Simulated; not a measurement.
# Magnetic state of LaCo2P2 from several starts

Does LaCo2P2 prefer parallel or opposed moments?

Program: an electronic-structure code. Level of theory: PBEsol; plane-wave spin-polarised DFT, collinear, PAW, self-consistent single point; PAW set soft_1. Results are calculated unless marked as measured.

**What experiment says.**

“Co-existence of short- and long-range magnetic order in LaCo2P2” (2021, arxiv:2107.02560) quotes from earlier work for LaCo2P2, tetragonal ThCr2Si2-type (polycrystalline, earlier study): moment (ordered moment per Co, perpendicular to [001]) 0.44 ± 0.03 μB [Literature value from an earlier neutron study; in-plane direction not resolved by powder …].

This is a report of a sequence of runs, with most program output left out.

In doubt: warnings of the run leave room for a lower electronic state (step 3), so energies may not be the lowest and differences between runs may mislead.

### 1. The starting structure

It takes space group I4/mmm (No. 139, tetragonal). Conventional cell: a = 3.800 Å, b = 3.800 Å, c = 11.014 Å, α = 90.00°, β = 90.00°, γ = 90.00°. Nearest to La lie 8 P at 3.15 Å and 8 Co at 3.35 Å. Nearest to Co lie 4 P at 2.20 Å and 4 Co at 2.69 Å and 4 La at 3.35 Å. P has 4 Co at 2.20 Å and 4 La at 3.15 Å nearest. Farther neighbours are not listed.

### 2. Start 1: ferro ++

A self-consistent run from these starting moments shows which magnetic state they lead to.

All moments start parallel, the simplest order.

input.yaml

```yaml
crystal:
  lattice:
    - [-1.9001893235, 1.9001893235, 5.5070500327]
    - [1.9001893235, -1.9001893235, 5.5070500327]
    - [1.9001893235, 1.9001893235, -5.5070500327]
  atoms:
    - { symbol: La, position: [0.0, 0.0, 0.0] }
    - { symbol: Co, position: [0.75, 0.25, 0.5], spin: 2.0 }
    - { symbol: Co, position: [0.25, 0.75, 0.5], spin: 2.0 }
    - { symbol: P, position: [0.35034909, 0.35034909, 0.0] }
    - { symbol: P, position: [0.64965091, 0.64965091, 0.0] }
magnetization:
  spin_polarized: true
kpoints:
  mp_grid: { grid: [14, 14, 14] }
hamiltonian:
  xc: pbesol
  pseudopotentials: { kind: paw, paw: { folder: soft_1 }, xc_functional: pbe }
scf:
  occupations: { method: fermi_dirac, width: 0.1 }
  lower_state_search: "off"
checkpoint:
  write: ground.run
  compress: false
  write_wavefunctions: false
  write_every: 100000
```

Run with:

```sh
dft run input.yaml --threads 4 --pin off --max-ram 8192MiB --backend cpu --events-out ev --progress --plain --runs-dir out
```

Run time: 30 s. Hardware: 4 threads of Arm Neoverse V2, shared host; peak memory 1.1 GiB.

Site moment by atom:

| atom | site moment (μB) |
| --- | --- |
| La1 | 0.012 |
| Co2 | 0.461 |
| Co3 | 0.461 |
| P4 | 0.007 |
| P5 | 0.007 |

The run ends ferromagnetic, with moments up to 0.461 μB.

### 3. Start 2: antiferro +−

Opposed moments come next; the k mesh has the same density, so that energies compare.

input.yaml, as its differences from that of step 2:

```diff
@@ -8,3 +8,3 @@
     - { symbol: Co, position: [0.75, 0.25, 0.5], spin: 2.0 }
-    - { symbol: Co, position: [0.25, 0.75, 0.5], spin: 2.0 }
+    - { symbol: Co, position: [0.25, 0.75, 0.5], spin: -2.0 }
     - { symbol: P, position: [0.35034909, 0.35034909, 0.0] }
```

Wall time 82 s (4 threads); peak memory 1.1 GiB; 5.3 min of CPU time.

The site moment vanishes on all atoms.

The run ends non-magnetic by the rule used here (no moment over 0.15 μB; the largest is 0.000), 4.40 meV an atom above the first run in free energy.

### 4. Start 3: antiferro q=(0,0,1/2) +−−+

Wavevectors q are in fractions of the reciprocal vectors of the first cell as typed.

The cell is doubled to 10 atoms to hold this order.

input.yaml, the sections that differ from step 3:

```yaml
crystal:
  lattice:
    - [-1.9001893235, 1.9001893235, 5.5070500327]
    - [1.9001893235, -1.9001893235, 5.5070500327]
    - [3.800378647, 3.800378647, -11.0141000654]
  atoms:
    - { symbol: La, position: [0.0, 0.0, 0.0] }
    - { symbol: La, position: [0.0, 0.0, 0.5] }
    - { symbol: Co, position: [0.75, 0.25, 0.25], spin: 2.0 }
    - { symbol: Co, position: [0.75, 0.25, 0.75], spin: -2.0 }
    - { symbol: Co, position: [0.25, 0.75, 0.25], spin: -2.0 }
    - { symbol: Co, position: [0.25, 0.75, 0.75], spin: 2.0 }
    - { symbol: P, position: [0.35034909, 0.35034909, 0.0] }
    - { symbol: P, position: [0.35034909, 0.35034909, 0.5] }
    - { symbol: P, position: [0.64965091, 0.64965091, 0.0] }
    - { symbol: P, position: [0.64965091, 0.64965091, 0.5] }
kpoints:
  mp_grid: { grid: [14, 14, 7] }
# magnetization, hamiltonian, scf, checkpoint: as in step 3
```

Wall time 86 s (4 threads); peak memory 2.6 GiB.

Site moment by atom:

| atom | site moment (μB) |
| --- | --- |
| La1 | 0.000 |
| La2 | 0.000 |
| Co3 | 0.225 |
| Co4 | -0.225 |
| Co5 | -0.225 |
| Co6 | 0.225 |
| P7 | 0.000 |
| P8 | 0.000 |
| P9 | 0.000 |
| P10 | 0.000 |

The run ends antiferromagnetic, with moments up to 0.225 μB, 4.07 meV an atom above the first run in free energy.

### 5. Start 4: antiferro q=(0,0,1/2) +−+−

The density is converged from the given moments; the state reached depends on that start.

The cell is doubled to 10 atoms to hold this order.

input.yaml, as its differences from that of step 4:

```diff
@@ -10,4 +10,4 @@
     - { symbol: Co, position: [0.75, 0.25, 0.75], spin: -2.0 }
-    - { symbol: Co, position: [0.25, 0.75, 0.25], spin: -2.0 }
-    - { symbol: Co, position: [0.25, 0.75, 0.75], spin: 2.0 }
+    - { symbol: Co, position: [0.25, 0.75, 0.25], spin: 2.0 }
+    - { symbol: Co, position: [0.25, 0.75, 0.75], spin: -2.0 }
     - { symbol: P, position: [0.35034909, 0.35034909, 0.0] }
```

Elapsed: 93 s, on 4 threads; peak memory 2.6 GiB.

The run ends antiferromagnetic, with moments up to 0.216 μB, 4.12 meV an atom above the first run in free energy.

### 6. Start 5: antiferro q=(1/2,1/2,1/2) +−−+

This order needs a doubled cell of 10 atoms.

This run holds the same structure in another cell (a 6.128 → 12.255 Å, b 6.128 → 11.014 Å, c 12.255 → 3.800 Å, α 143.9 → 90.0°, β 143.9 → 71.9°, γ 52.0 → 26.0°).

input.yaml, the sections that differ from step 5:

```yaml
crystal:
  lattice:
    - [-3.800378647, 3.800378647, 11.0141000654]
    - [0.0, 0.0, 11.0141000654]
    - [0.0, 3.800378647, 0.0]
  atoms:
    - { symbol: La, position: [0.0, 0.0, 0.0] }
    - { symbol: La, position: [0.5, 0.0, 0.0] }
    - { symbol: Co, position: [0.0, 0.25, 0.5], spin: 2.0 }
    - { symbol: Co, position: [0.5, 0.25, 0.5], spin: -2.0 }
    - { symbol: Co, position: [0.5, 0.75, 0.5], spin: -2.0 }
    - { symbol: Co, position: [0.0, 0.75, 0.5], spin: 2.0 }
    - { symbol: P, position: [0.0, 0.35034909, 0.0] }
    - { symbol: P, position: [0.5, 0.35034909, 0.0] }
    - { symbol: P, position: [0.0, 0.64965091, 0.0] }
    - { symbol: P, position: [0.5, 0.64965091, 0.0] }
kpoints:
  mp_grid: { grid: [7, 14, 14] }
# magnetization, hamiltonian, scf, checkpoint: as in step 5
```

Wall time 49 s (4 threads); peak memory 2 GiB.

The run ends non-magnetic by the rule used here (no moment over 0.15 μB; the largest is 0.000), 4.41 meV an atom above the first run in free energy.

### 7. The states side by side

Lowest of the starts tried; no proof of the ground state; «order kept» is no where a typed moment turned over or fell under 0.15 μB. Ranking, by row:

| typed order | final state | order kept | energy over the lowest (meV an atom) | energy (meV a magnetic atom) | largest moment (μB) | net moment (μB a cell) | atoms |
| --- | --- | --- | --- | --- | --- | --- | --- |
| ferro ++ | ferromagnetic | yes | 0 | 0 | 0.461 | 0.966 | 5 |
| antiferro q=(0,0,1/2) +--+ | antiferromagnetic | yes | 4.072 | 10.18 | 0.225 | 0 | 10 |
| antiferro q=(0,0,1/2) +-+- | antiferromagnetic | yes | 4.118 | 10.29 | 0.216 | 0 | 10 |
| antiferro +- | non-magnetic | no | 4.402 | 11.01 | 0 | 0 | 5 |
| antiferro q=(1/2,1/2,1/2) +--+ | non-magnetic | no | 4.406 | 11.01 | 0 | 0 | 10 |

### 8. Results

```yaml
lowest_state_found: ferromagnetic (typed ferro ++)
largest_site_moment_in_that_state: 0.461 μB
net_moment_a_cell_in_that_state: 0.97 μB
next_state: antiferromagnetic, 10.2 meV a magnetic atom higher
```

Of the runs that finished, the ferromagnetic state from the start «ferro ++» lies lowest, with moments up to 0.461 μB, 10 meV a magnetic atom below the next, an antiferromagnetic state. 2 of 5 starts lost or turned typed moments, so their energies belong to the state reached, not the one typed. These are free energies at a smearing of 0.1 eV; extrapolated to zero width the step to the next state is 19.0 meV a magnetic atom.

**Limits.** Only free energies at a smearing of 0.1 eV are compared; with states at the Fermi level the differences shift at zero width. Only 4 distinct collinear end states were compared; further patterns, canted and longer-period orders are not in the ranking. Computed site moments are spin alone, inside a sphere; measured ones hold the orbital part as well. The cell is a computed entry of a database, at its computed volume; whether it is the phase that this substance takes at low temperature was not checked, so the results belong to this structure alone. The program's own search for lower states was off in the run that this rests on.

Comparison with the measured values:

| quantity | measured | PBEsol |
| --- | --- | --- |
| moment (Co) (μB) | 0.44 | 0.46 (+4.8 %) |

Measured values from arxiv:2107.02560 (2021).

Verdict: The moment is off by +4.8 %. No cell relaxation is part of this session.

[Logs and program files are shortened in this print: banners, set-up blocks, solver, clock and traceback lines can be left out without a mark of their own.]

[Logs are printed without paths, hosts, clocks, repeated set-up lines and the standing remarks that a program may print on its own settings, such as how far it seeks lower states.]

[Hosts, paths, dates, database ids (printed as entryN), source tags and the programs' standing remarks are cut or masked in the printed files.]

[Where a cell is said to come from a database of computed structures, the database is the Materials Project.]
